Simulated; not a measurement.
## The self-interstitial Al_i (6-fold void) in SrAl2S4 (Cccm) at charge +3

How does the lattice of SrAl2S4 (Cccm) respond to Al_i (6-fold void) at charge +3, and which states lie at the filling edge? The model is a cell of 56 host atoms with 1 Al put in.

Program: an electronic-structure code. Level of theory: plane-wave PAW DFT, PBEsol and LDA; relaxation and single points of a defect supercell at fixed charge in a uniform background. Results are calculated unless marked as measured.

## (1) The starting structure

The cell holds 57 atoms: 8 Sr, 17 Al and 32 S. Its edges and angles: a = 14.695 Å, b = 11.978 Å, c = 11.937 Å, α = 75.8°, β = 52.2°, γ = 52.0°. It derives from SrAl2S4 (space group Cccm). Nearest the centre at fractional (0.356, 0.370, 0.130): Al57 at 0.00 Å, S49 at 2.93 Å, S33 at 2.94 Å, Sr5 at 2.97 Å, Sr8 at 2.97 Å, S37 at 3.02 Å, S54 at 3.07 Å, S51 at 3.18 Å. The cell carries charge +3.

Screening for the image-charge correction: ε∞ = (5.15, 4.65, 4.64), ε0 = (9.32, 8.46, 7.92), from a response run on this crystal (DFPT, PBEsol) at that run's own cell.

The cell's shortest repeat is 11.8 Å.

## (2) Relaxation, PBEsol

Each atom starts 0.05 Å or so off its site in a random direction. Forces are taken at one point at (¼, ¼, ¼). The cell holds 3 electrons fewer than the neutral one, with a uniform background that keeps it neutral on the whole.

File qp3.relax/input.yaml:

```yaml
crystal:
  lattice:
    - [0.0, 10.36681709, 10.41477452]
    - [5.91708563, 0.0, 10.41477452]
    - [5.91708563, 10.36681709, 0.0]
  atoms:
    - { symbol: Sr, position: [0.375, 0.875, 0.125] }
    - { symbol: Sr, position: [0.375, 0.875, 0.625] }
    - { symbol: Sr, position: [0.875, 0.375, 0.125] }
    - { symbol: Sr, position: [0.875, 0.375, 0.625] }
    - { symbol: Sr, position: [0.125, 0.625, 0.375] }
    - { symbol: Sr, position: [0.125, 0.625, 0.875] }
    - { symbol: Sr, position: [0.625, 0.125, 0.375] }
    - { symbol: Sr, position: [0.625, 0.125, 0.875] }
    - { symbol: Al, position: [0.11860939, 0.88139061, 0.11981368] }
    - { symbol: Al, position: [0.11860939, 0.88139061, 0.61981368] }
    - { symbol: Al, position: [0.61860939, 0.38139061, 0.11981368] }
    - { symbol: Al, position: [0.61860939, 0.38139061, 0.61981368] }
    - { symbol: Al, position: [0.38139061, 0.61860939, 0.38018632] }
    - { symbol: Al, position: [0.38139061, 0.61860939, 0.88018632] }
    - { symbol: Al, position: [0.88139061, 0.11860939, 0.38018632] }
    - { symbol: Al, position: [0.88139061, 0.11860939, 0.88018632] }
    - { symbol: Al, position: [0.36981368, 0.13018632, 0.36860939] }
    - { symbol: Al, position: [0.36981368, 0.13018632, 0.86860939] }
    - { symbol: Al, position: [0.86981368, 0.63018632, 0.36860939] }
    - { symbol: Al, position: [0.86981368, 0.63018632, 0.86860939] }
    - { symbol: Al, position: [0.13018632, 0.36981368, 0.13139061] }
    - { symbol: Al, position: [0.13018632, 0.36981368, 0.63139061] }
    - { symbol: Al, position: [0.63018632, 0.86981368, 0.13139061] }
    - { symbol: Al, position: [0.63018632, 0.86981368, 0.63139061] }
    - { symbol: S, position: [0.32363615, 0.67636385, 0.09106717] }
    - { symbol: S, position: [0.32363615, 0.67636385, 0.59106717] }
    - { symbol: S, position: [0.82363615, 0.17636385, 0.09106717] }
    - { symbol: S, position: [0.82363615, 0.17636385, 0.59106717] }
    - { symbol: S, position: [0.17636385, 0.82363615, 0.40893283] }
    - { symbol: S, position: [0.17636385, 0.82363615, 0.90893283] }
    - { symbol: S, position: [0.67636385, 0.32363615, 0.40893283] }
    - { symbol: S, position: [0.67636385, 0.32363615, 0.90893283] }
    - { symbol: S, position: [0.34106717, 0.15893283, 0.07363615] }
    - { symbol: S, position: [0.34106717, 0.15893283, 0.57363615] }
    - { symbol: S, position: [0.84106717, 0.65893283, 0.07363615] }
    - { symbol: S, position: [0.84106717, 0.65893283, 0.57363615] }
    - { symbol: S, position: [0.15893283, 0.34106717, 0.42636385] }
    - { symbol: S, position: [0.15893283, 0.34106717, 0.92636385] }
    - { symbol: S, position: [0.65893283, 0.84106717, 0.42636385] }
    - { symbol: S, position: [0.65893283, 0.84106717, 0.92636385] }
    - { symbol: S, position: [0.41743096, 0.91743096, 0.33256904] }
    - { symbol: S, position: [0.41743096, 0.91743096, 0.83256904] }
    - { symbol: S, position: [0.91743096, 0.41743096, 0.33256904] }
    - { symbol: S, position: [0.91743096, 0.41743096, 0.83256904] }
    - { symbol: S, position: [0.08256904, 0.08256904, 0.16743096] }
    - { symbol: S, position: [0.08256904, 0.08256904, 0.66743096] }
    - { symbol: S, position: [0.58256904, 0.58256904, 0.16743096] }
    - { symbol: S, position: [0.58256904, 0.58256904, 0.66743096] }
    - { symbol: S, position: [0.08256904, 0.58256904, 0.16743096] }
    - { symbol: S, position: [0.08256904, 0.58256904, 0.66743096] }
    - { symbol: S, position: [0.58256904, 0.08256904, 0.16743096] }
    - { symbol: S, position: [0.58256904, 0.08256904, 0.66743096] }
    - { symbol: S, position: [0.41743096, 0.41743096, 0.33256904] }
    - { symbol: S, position: [0.41743096, 0.41743096, 0.83256904] }
    - { symbol: S, position: [0.91743096, 0.91743096, 0.33256904] }
    - { symbol: S, position: [0.91743096, 0.91743096, 0.83256904] }
  supercell: [1, 1, 1]
  defects:
    - { interstitial: { symbol: Al, position: [0.356364, 0.370336, 0.129664] } }
total_charge: 3
basis:
  ecutwfc: 420
  xc_grid: 2
hamiltonian:
  xc: pbesol
kpoints:
  mp_grid: { grid: [1, 1, 1], shift: [0.25, 0.25, 0.25] }
scf:
  occupations: { method: fixed }
  max_iter: 60
output:
  forces: true
  charged_corrections: { epsilon: [5.15, 4.65, 4.64], static_epsilon: [9.32, 8.46, 7.92] }
relax:
  f_tol: 0.02
  max_steps: 80
  random_displacement: { amplitude: 0.05, seed: 1319 }
checkpoint:
  write: "../qp3.relax.run"
  compress: false
  write_wavefunctions: true
  write_every: 100000
```

Run with:

```sh
$ dft run input.yaml --threads 4 --pin off --max-ram 7536MiB --backend cpu --events-out ev --progress --plain --runs-dir out
```

Numbers of over 12 decimals in the logs are rounded to 6 here.

Output:

```text
[... repeated set-up lines and file paths are left out, and long positions are rounded to six places ...]
Engine: dft, aarch64-unknown-linux-gnu
Pseudopotentials: kind: paw
Pseudopotential: Sr, paw, valence charge 10, recommended cutoff 420 eV (normal), Sr.paw
Pseudopotential: Al, paw, valence charge 3, recommended cutoff 420 eV (normal), Al.paw
Pseudopotential: S, paw, valence charge 6, recommended cutoff 420 eV (normal), S.paw
Functional definition: PBEsol
  exchange = pbesol_x
  correlation = pbesol_c
Crystal: 57 atoms, lattice volume = 1277.713 Å³
Basis set: ecut = 420 eV, 24919 PW (Γ), exchange–correlation on 200×162×160 points (8 copies of the dense FFT grid, shifted against one another)
Bands: 217, of which v1, the nominal top of the filled ones, is band 160 counted from 1 (159 counted from 0)
Symmetry: 1 space group operations
k-points: 1
Non-local potential: Sr, projectors of the file, l = 0: 3, l = 1: 2, l = 2: 2
Non-local potential: Al, projectors of the file, l = 0: 2, l = 1: 2, l = 2: 1
Non-local potential: S, projectors of the file, l = 0: 2, l = 1: 2, l = 2: 2
PAW form: soft (Blöchl's): semilocal exchange-correlation on the pseudo side does not see the compensation charge
PAW frozen core: Sr, regenerated for the run's functional, and the local potential with it (the file was generated under x = pbe(κ = 0.804, μ = 0.219515), c = pbe(β = 0.066725))
PAW frozen core: Al, regenerated for the run's functional, and the local potential with it (the file was generated under x = pbe(κ = 0.804, μ = 0.219515), c = pbe(β = 0.066725))
PAW frozen core: S, regenerated for the run's functional, and the local potential with it (the file was generated under x = pbe(κ = 0.804, μ = 0.219515), c = pbe(β = 0.066725))
PAW one-centre angular grid: Sr, 110 points (default); XC on 64 Gauss nodes
PAW one-centre angular grid: Al, 110 points (default); XC on 64 Gauss nodes
PAW one-centre angular grid: S, 110 points (default); XC on 64 Gauss nodes
Initial density: superposition of atomic densities (neutral atoms scaled as one to the charged cell's electrons: chi_scale 0, normalization atom), corrected by the library's trained network
Initial wavefunctions: pseudopotential atomic-orbital guess
Functional: x = pbesol(κ = 0.804, μ = 0.123457), c = pbesol(β = 0.046)
SCF iter   1: F=—  HF=-65268.705147 eV  |F-HF|=—  |Δ(HF+E_count)|=         —  Δρ=8.92e-3  dr2=5.22e0  ethr=1.77e-3  ⟨swp⟩=6.0  Hψ=759  notcnv=0  defer=55
preconditioner: auto → Resta (q_TF=auto, 2.166 Å⁻¹)  ε∞=3.5  [insulator: Δε(μ)=0.579 eV  Ē_g=11.498 eV  n_scr=192 (ndim 8)  ℏωp=18.1 eV  f_vac=0.031  ε∞_Penn≈3.5]
SCF iter   2: F=—  HF=-65267.774635 eV  |F-HF|=—  |Δ(HF+E_count)|=   9.31e-1  Δρ=6.05e-3  dr2=2.36e0  ethr=1.63e-3  ⟨swp⟩=4.0  Hψ=329  notcnv=0  defer=55
SCF iter   3: F=—  HF=-65267.713986 eV  |F-HF|=—  |Δ(HF+E_count)|=   6.06e-2  Δρ=4.21e-3  dr2=9.82e-1  ethr=7.39e-4  ⟨swp⟩=4.0  Hψ=242  notcnv=0  defer=55
SCF iter   4: F=—  HF=-65267.585005 eV  |F-HF|=—  |Δ(HF+E_count)|=   1.29e-1  Δρ=2.26e-3  dr2=2.80e-1  ethr=3.07e-4  ⟨swp⟩=3.0  Hψ=228  notcnv=0  defer=55
SCF iter   5: F=—  HF=-65267.551832 eV  |F-HF|=—  |Δ(HF+E_count)|=   3.32e-2  Δρ=8.34e-4  dr2=3.23e-2  ethr=8.73e-5  ⟨swp⟩=3.0  Hψ=168  notcnv=0  defer=55
SCF iter   6: F=—  HF=-65267.549906 eV  |F-HF|=—  |Δ(HF+E_count)|=   1.93e-3  Δρ=4.07e-4  dr2=9.56e-3  ethr=1.01e-5  ⟨swp⟩=4.0  Hψ=263  notcnv=0  defer=55
SCF iter   7: F=—  HF=-65267.550553 eV  |F-HF|=—  |Δ(HF+E_count)|=   6.47e-4  Δρ=1.61e-4  dr2=1.24e-3  ethr=2.99e-6  ⟨swp⟩=1.0  Hψ=217  notcnv=0  defer=55
SCF iter   8: F=—  HF=-65267.550522 eV  |F-HF|=—  |Δ(HF+E_count)|=   3.11e-5  Δρ=5.12e-5  dr2=9.81e-5  ethr=3.87e-7  ⟨swp⟩=1.0  Hψ=164  notcnv=0  defer=55
SCF iter   9: F=—  HF=-65267.550537 eV  |F-HF|=—  |Δ(HF+E_count)|=   1.52e-5  Δρ=3.36e-5  dr2=6.30e-5  ethr=3.06e-8  ⟨swp⟩=2.0  Hψ=239  notcnv=0  defer=55
SCF iter  10: F=—  HF=-65267.550547 eV  |F-HF|=—  |Δ(HF+E_count)|=   9.47e-6  Δρ=1.44e-5  dr2=1.03e-5  ethr=1.97e-8  ⟨swp⟩=2.0  Hψ=185  notcnv=0  defer=55
SCF iter  11: F=-65267.550551 eV  HF=-65267.550550 eV  |F-HF|=8.37e-7  |Δ(HF+E_count)|=   2.88e-6  Δρ=4.82e-6  dr2=9.52e-7  ethr=3.12e-9  ⟨swp⟩=4.0  Hψ=552  notcnv=0
SCF 1 converged in 11 iterations: F = -65267.550551 eV  dr2 = 9.52e-7
  greatest PAW one-centre occupation: 0.986 electrons in one spin orbital (limit 2), on the Sr atom at site 4 (counted from 0), in its partial waves of l = 0
relax step   1: F+E_penalty+E_count = -65267.55055056 eV  Δ(F+E_penalty+E_count) = +0.000e0 eV  max|allowed force component| = 1.969e0 eV/Å  Δτ_max = 0.0000 Å  (11 SCF iters, dr2 threshold 1.00e-5 eV, accepted)
[... the SCF cycles and remarks between the steps are left out from here to the last step ...]
relax step   2: F+E_penalty+E_count = -65268.97250040 eV  Δ(F+E_penalty+E_count) = -1.422e0 eV  max|allowed force component| = 1.060e0 eV/Å  Δτ_max = 0.1963 Å  (6 SCF iters, dr2 threshold 1.00e-4 eV, accepted)
relax step   3: F+E_penalty+E_count = -65270.11883676 eV  Δ(F+E_penalty+E_count) = -1.146e0 eV  max|allowed force component| = 8.186e-1 eV/Å  Δτ_max = 0.1995 Å  (6 SCF iters, dr2 threshold 7.03e-5 eV, accepted)
relax step   4: F+E_penalty+E_count = -65270.47741246 eV  Δ(F+E_penalty+E_count) = -3.586e-1 eV  max|allowed force component| = 4.959e-1 eV/Å  Δτ_max = 0.1990 Å  (5 SCF iters, dr2 threshold 1.00e-4 eV, accepted)
relax step   5: F+E_penalty+E_count = -65270.69933430 eV  Δ(F+E_penalty+E_count) = -2.219e-1 eV  max|allowed force component| = 3.117e-1 eV/Å  Δτ_max = 0.1953 Å  (5 SCF iters, dr2 threshold 9.02e-5 eV, accepted)
relax step   6: F+E_penalty+E_count = -65270.85389243 eV  Δ(F+E_penalty+E_count) = -1.546e-1 eV  max|allowed force component| = 2.157e-1 eV/Å  Δτ_max = 0.1951 Å  (5 SCF iters, dr2 threshold 3.57e-5 eV, accepted)
relax step   7: F+E_penalty+E_count = -65271.00525255 eV  Δ(F+E_penalty+E_count) = -1.514e-1 eV  max|allowed force component| = 2.214e-1 eV/Å  Δτ_max = 0.2000 Å  (6 SCF iters, dr2 threshold 1.84e-5 eV, accepted)
relax step   8: F+E_penalty+E_count = -65271.07610996 eV  Δ(F+E_penalty+E_count) = -7.086e-2 eV  max|allowed force component| = 3.783e-1 eV/Å  Δτ_max = 0.1950 Å  (5 SCF iters, dr2 threshold 2.35e-5 eV, accepted)
relax step   9: F+E_penalty+E_count = -65271.15344104 eV  Δ(F+E_penalty+E_count) = -7.733e-2 eV  max|allowed force component| = 1.474e-1 eV/Å  Δτ_max = 0.2000 Å  (5 SCF iters, dr2 threshold 1.00e-4 eV, accepted)
relax step  10: F+E_penalty+E_count = -65271.16744885 eV  Δ(F+E_penalty+E_count) = -1.401e-2 eV  max|allowed force component| = 1.558e-1 eV/Å  Δτ_max = 0.1252 Å  (6 SCF iters, dr2 threshold 3.30e-6 eV, accepted)
relax step  11: F+E_penalty+E_count = -65271.18356505 eV  Δ(F+E_penalty+E_count) = -1.612e-2 eV  max|allowed force component| = 4.086e-2 eV/Å  Δτ_max = 0.0506 Å  (5 SCF iters, dr2 threshold 3.68e-6 eV, accepted)
SCF iter   1: F=—  HF=-65271.185093 eV  |F-HF|=—  |Δ(HF+E_count)|=         —  Δρ=5.13e-4  dr2=3.86e-3  ethr=1.22e-5  ⟨swp⟩=6.0  Hψ=408  notcnv=0  defer=55
SCF iter   2: F=—  HF=-65271.184470 eV  |F-HF|=—  |Δ(HF+E_count)|=   6.23e-4  Δρ=2.73e-4  dr2=9.31e-4  ethr=1.21e-6  ⟨swp⟩=2.0  Hψ=377  notcnv=0  defer=55
SCF iter   3: F=—  HF=-65271.184280 eV  |F-HF|=—  |Δ(HF+E_count)|=   1.90e-4  Δρ=4.91e-5  dr2=3.26e-5  ethr=2.91e-7  ⟨swp⟩=3.0  Hψ=406  notcnv=0  defer=55
SCF iter   4: F=—  HF=-65271.185333 eV  |F-HF|=—  |Δ(HF+E_count)|=   1.05e-3  Δρ=1.13e-5  dr2=2.54e-6  ethr=1.02e-8  ⟨swp⟩=2.0  Hψ=260  notcnv=0  defer=54
SCF iter   5: F=—  HF=-65271.185333 eV  |F-HF|=—  |Δ(HF+E_count)|=   6.87e-7  Δρ=3.79e-6  dr2=3.31e-7  ethr=7.92e-10  ⟨swp⟩=2.0  Hψ=314  notcnv=0  defer=54
SCF iter   6: F=-65271.185334 eV  HF=-65271.185333 eV  |F-HF|=1.85e-8  |Δ(HF+E_count)|=   9.96e-8  Δρ=1.28e-6  dr2=4.88e-8  ethr=3.13e-11  ⟨swp⟩=4.0  Hψ=693  notcnv=0
SCF 12 converged in 6 iterations: F = -65271.185334 eV  dr2 = 4.88e-8
relax step  12: F+E_penalty+E_count = -65271.18533351 eV  Δ(F+E_penalty+E_count) = -1.768e-3 eV  max|allowed force component| = 1.465e-2 eV/Å  Δτ_max = 0.0162 Å  (6 SCF iters, accepted)
NSCF: frozen V_eff on 1 k-points
the band table was solved once a step of the walk had ended and its energy, with any forces and stress, was formed, with the checks that follow a solve (1222 applications of the Hamiltonian). They found nothing against the state; [...]
SCF converged after 6 iterations
Free energy (F): -65271.185334 eV
Harris-Foulkes:  -65271.185333 eV  (|F-HF|=1.85e-8)
Internal energy: -65271.185334 eV  (E = F + TS)
E sigma→0 (E₀):  -65271.185334 eV
Fermi energy:    4.681899 eV
--- Per-component energies (eV) ---
  E_band       = -943.411997
  E_kinetic    = 5771.964732
  E_local      = -10184.208580  (includes V_loc(G=0)·N_el)
  E_nonlocal   = 2706.980232
  E_hartree    = 2947.036236
  E_xc         = -5114.394164
  E_vxc        = -4578.081530  (∫ρ·V_xc dr)
  E_paw        = -47580.165701  (= ΣΔE_a)
  E_vpaw       = -554.140800  (= ΣTr[D̂ρ^β])
  E_aug_tail   = -0.000001  (compensation charges beyond the density's cutoff)
  E_ewald      = -13821.780608
  E_core_change = 3.382520  (= ΣΔE_core)
  E_smearing   = -0.000000  (= −TS)
  E_closure    = -0.000000  (closes the sum)
  E_deformation_potential = 37.449638  (in the stress; not in F)
  Σ components = -65271.185334   (vs F -65271.185334, Δ=0.00e0)
--- Forces (eV/Å), atoms counted from 1 ---
  atom   1  Sr     0.00179203     0.00004211     0.00247800
  atom   2  Sr    -0.00078575     0.00138212     0.00661877
  [... 2 atoms left out ...]
  atom   5  Sr     0.00824767     0.00451461     0.00064322
  [... 2 atoms left out ...]
  atom   8  Sr    -0.00128986    -0.00434542    -0.00721884
  [... 12 atoms left out ...]
  atom  21  Al    -0.00959007     0.00130667    -0.00862141
  [... 11 atoms left out ...]
  atom  33  S     -0.00358421    -0.00437359    -0.00140394
  [... 3 atoms left out ...]
  atom  37  S      0.00405436    -0.01099090    -0.00186525
  [... 11 atoms left out ...]
  atom  49  S      0.00460103     0.00157141    -0.00232670
  [... 1 atom left out ...]
  atom  51  S      0.00027305    -0.00201716    -0.00534084
  [... 1 atom left out ...]
  atom  53  S      0.00257071     0.00070667    -0.00128072
  atom  54  S      0.00583028    -0.00131137     0.00029336
  [... 2 atoms left out ...]
  atom  57  Al    -0.00583474     0.00624618    -0.00204051
  max |Σ_I F_I| component: 4.05e-5 eV/Å
--- Charged-cell corrections in eV (Makov–Payne, q = +3.000 e, ε = [9.320, 8.460, 7.920]) ---
  F (periodic)     = -65271.185334  (uncorrected; the corrections below are reported, never added to it)
  E_corr1          = +2.008971  (monopole, q²α_M/2ε̄L, of the cell on which ε is isotropic)
  F Makov-Payne    = -65269.176362  (F + E_corr1; no measured alignment; for a localised charge, not one spread in a band: unchecked)
  no potential alignment in this run, which stands beside a crystal: run the host's input off dft write-host-input, and read the two finished runs by dft place-levels (neither reads a slab, a wire or a sheet, whose cell leaves a vacuum)
--- Band table (eV) ---
  k-point 0: bands = ["-28.8043", "-28.8035", "-28.7987", "-28.7982", [... 209 left out ...] "10.7768", "10.8083", "10.8621", "10.8976"]
--- Relaxed structure (12 steps of the walk, 12 accepted, 0 SCFs on fresh bases) ---
  F+E_penalty+E_count = -65271.18533351 eV   max|allowed force component| = 1.465e-2 eV/Å
  atoms:
    - { symbol: Sr, position: [0.380430, 0.861606, 0.116805] }
    - { symbol: Sr, position: [0.384466, 0.861770, 0.626601] }
    [... 2 atoms left out ...]
    - { symbol: Sr, position: [0.103693, 0.664377, 0.399301] }
    [... 2 atoms left out ...]
    - { symbol: Sr, position: [0.665526, 0.102652, 0.831656] }
    [... 12 atoms left out ...]
    - { symbol: Al, position: [0.115028, 0.360593, 0.130807] }
    [... 11 atoms left out ...]
    - { symbol: S, position: [0.330468, 0.152441, 0.077134] }
    [... 3 atoms left out ...]
    - { symbol: S, position: [0.153013, 0.330029, 0.439371] }
    [... 11 atoms left out ...]
    - { symbol: S, position: [0.132436, 0.525403, 0.173512] }
    [... 1 atom left out ...]
    - { symbol: S, position: [0.526462, 0.131194, 0.167531] }
    [... 1 atom left out ...]
    - { symbol: S, position: [0.408348, 0.425604, 0.331641] }
    - { symbol: S, position: [0.425757, 0.408191, 0.834623] }
    [... 2 atoms left out ...]
    - { symbol: Al, position: [0.304028, 0.303355, 0.195979] }
```

It took 2.1 min on 4 threads of Arm Neoverse V1, shared host; peak memory 1.9 GiB; 7.9 min of CPU time.

Step by step:

```
step  energy less that of the first step (eV)  largest force component (eV/Å)
   1                                   0.0000                          1.9690
   2                                  -1.4219                          1.0602
   3                                  -2.5683                          0.8186
   4                                  -2.9269                          0.4959
   5                                  -3.1488                          0.3117
   6                                  -3.3033                          0.2157
   7                                  -3.4547                          0.2214
   8                                  -3.5256                          0.3783
   9                                  -3.6029                          0.1474
  10                                  -3.6169                          0.1558
  11                                  -3.6330                          0.0409
  12                                  -3.6348                          0.0146
```

The atoms that moved most (Å, from the sites as typed, ahead of the random displacement, the mean shift of all atoms taken out):

```
atom      dx      dy      dz  length
Al57   0.001   0.143  -1.240   1.248
 S51   0.293  -0.582  -0.075   0.656
 S49  -0.298   0.578  -0.073   0.654
 Sr8  -0.384  -0.031   0.192   0.431
 Sr5   0.381   0.029   0.191   0.428
Al21  -0.053  -0.165  -0.251   0.305
Al17   0.053   0.157  -0.253   0.303
Al18  -0.079  -0.186   0.076   0.216
```

The largest force component ends at 0.0146 eV/Å, within the tolerance of 0.02 eV/Å. The energy fell by 3.63 eV, counted from the randomly displaced start.

Neighbours of Al57 at the end:

```
atom  distance (Å)
 S33         2.268
 S37         2.269
 S49         2.391
 S51         2.393
Al17         2.968
Al21         2.971
 Sr5         3.735
 Sr8         3.739
 S54         3.747
 S53         3.753
```

(Part 1 of 2 ends here.)

[Logs are printed without paths, hosts, clocks, repeated set-up lines and the standing remarks that a program may print on its own settings, such as how far it seeks lower states.]

[Hosts, paths, dates, database ids (printed as entryN), source tags and the programs' standing remarks are cut or masked in the printed files.]

[A defect's name tells the site on which it was built; relaxed atoms can leave that site.]

[For some hosts the program warned that the k-mesh of the response run may be too coarse for force constants and the static dielectric constant; such warnings are not shown here.]
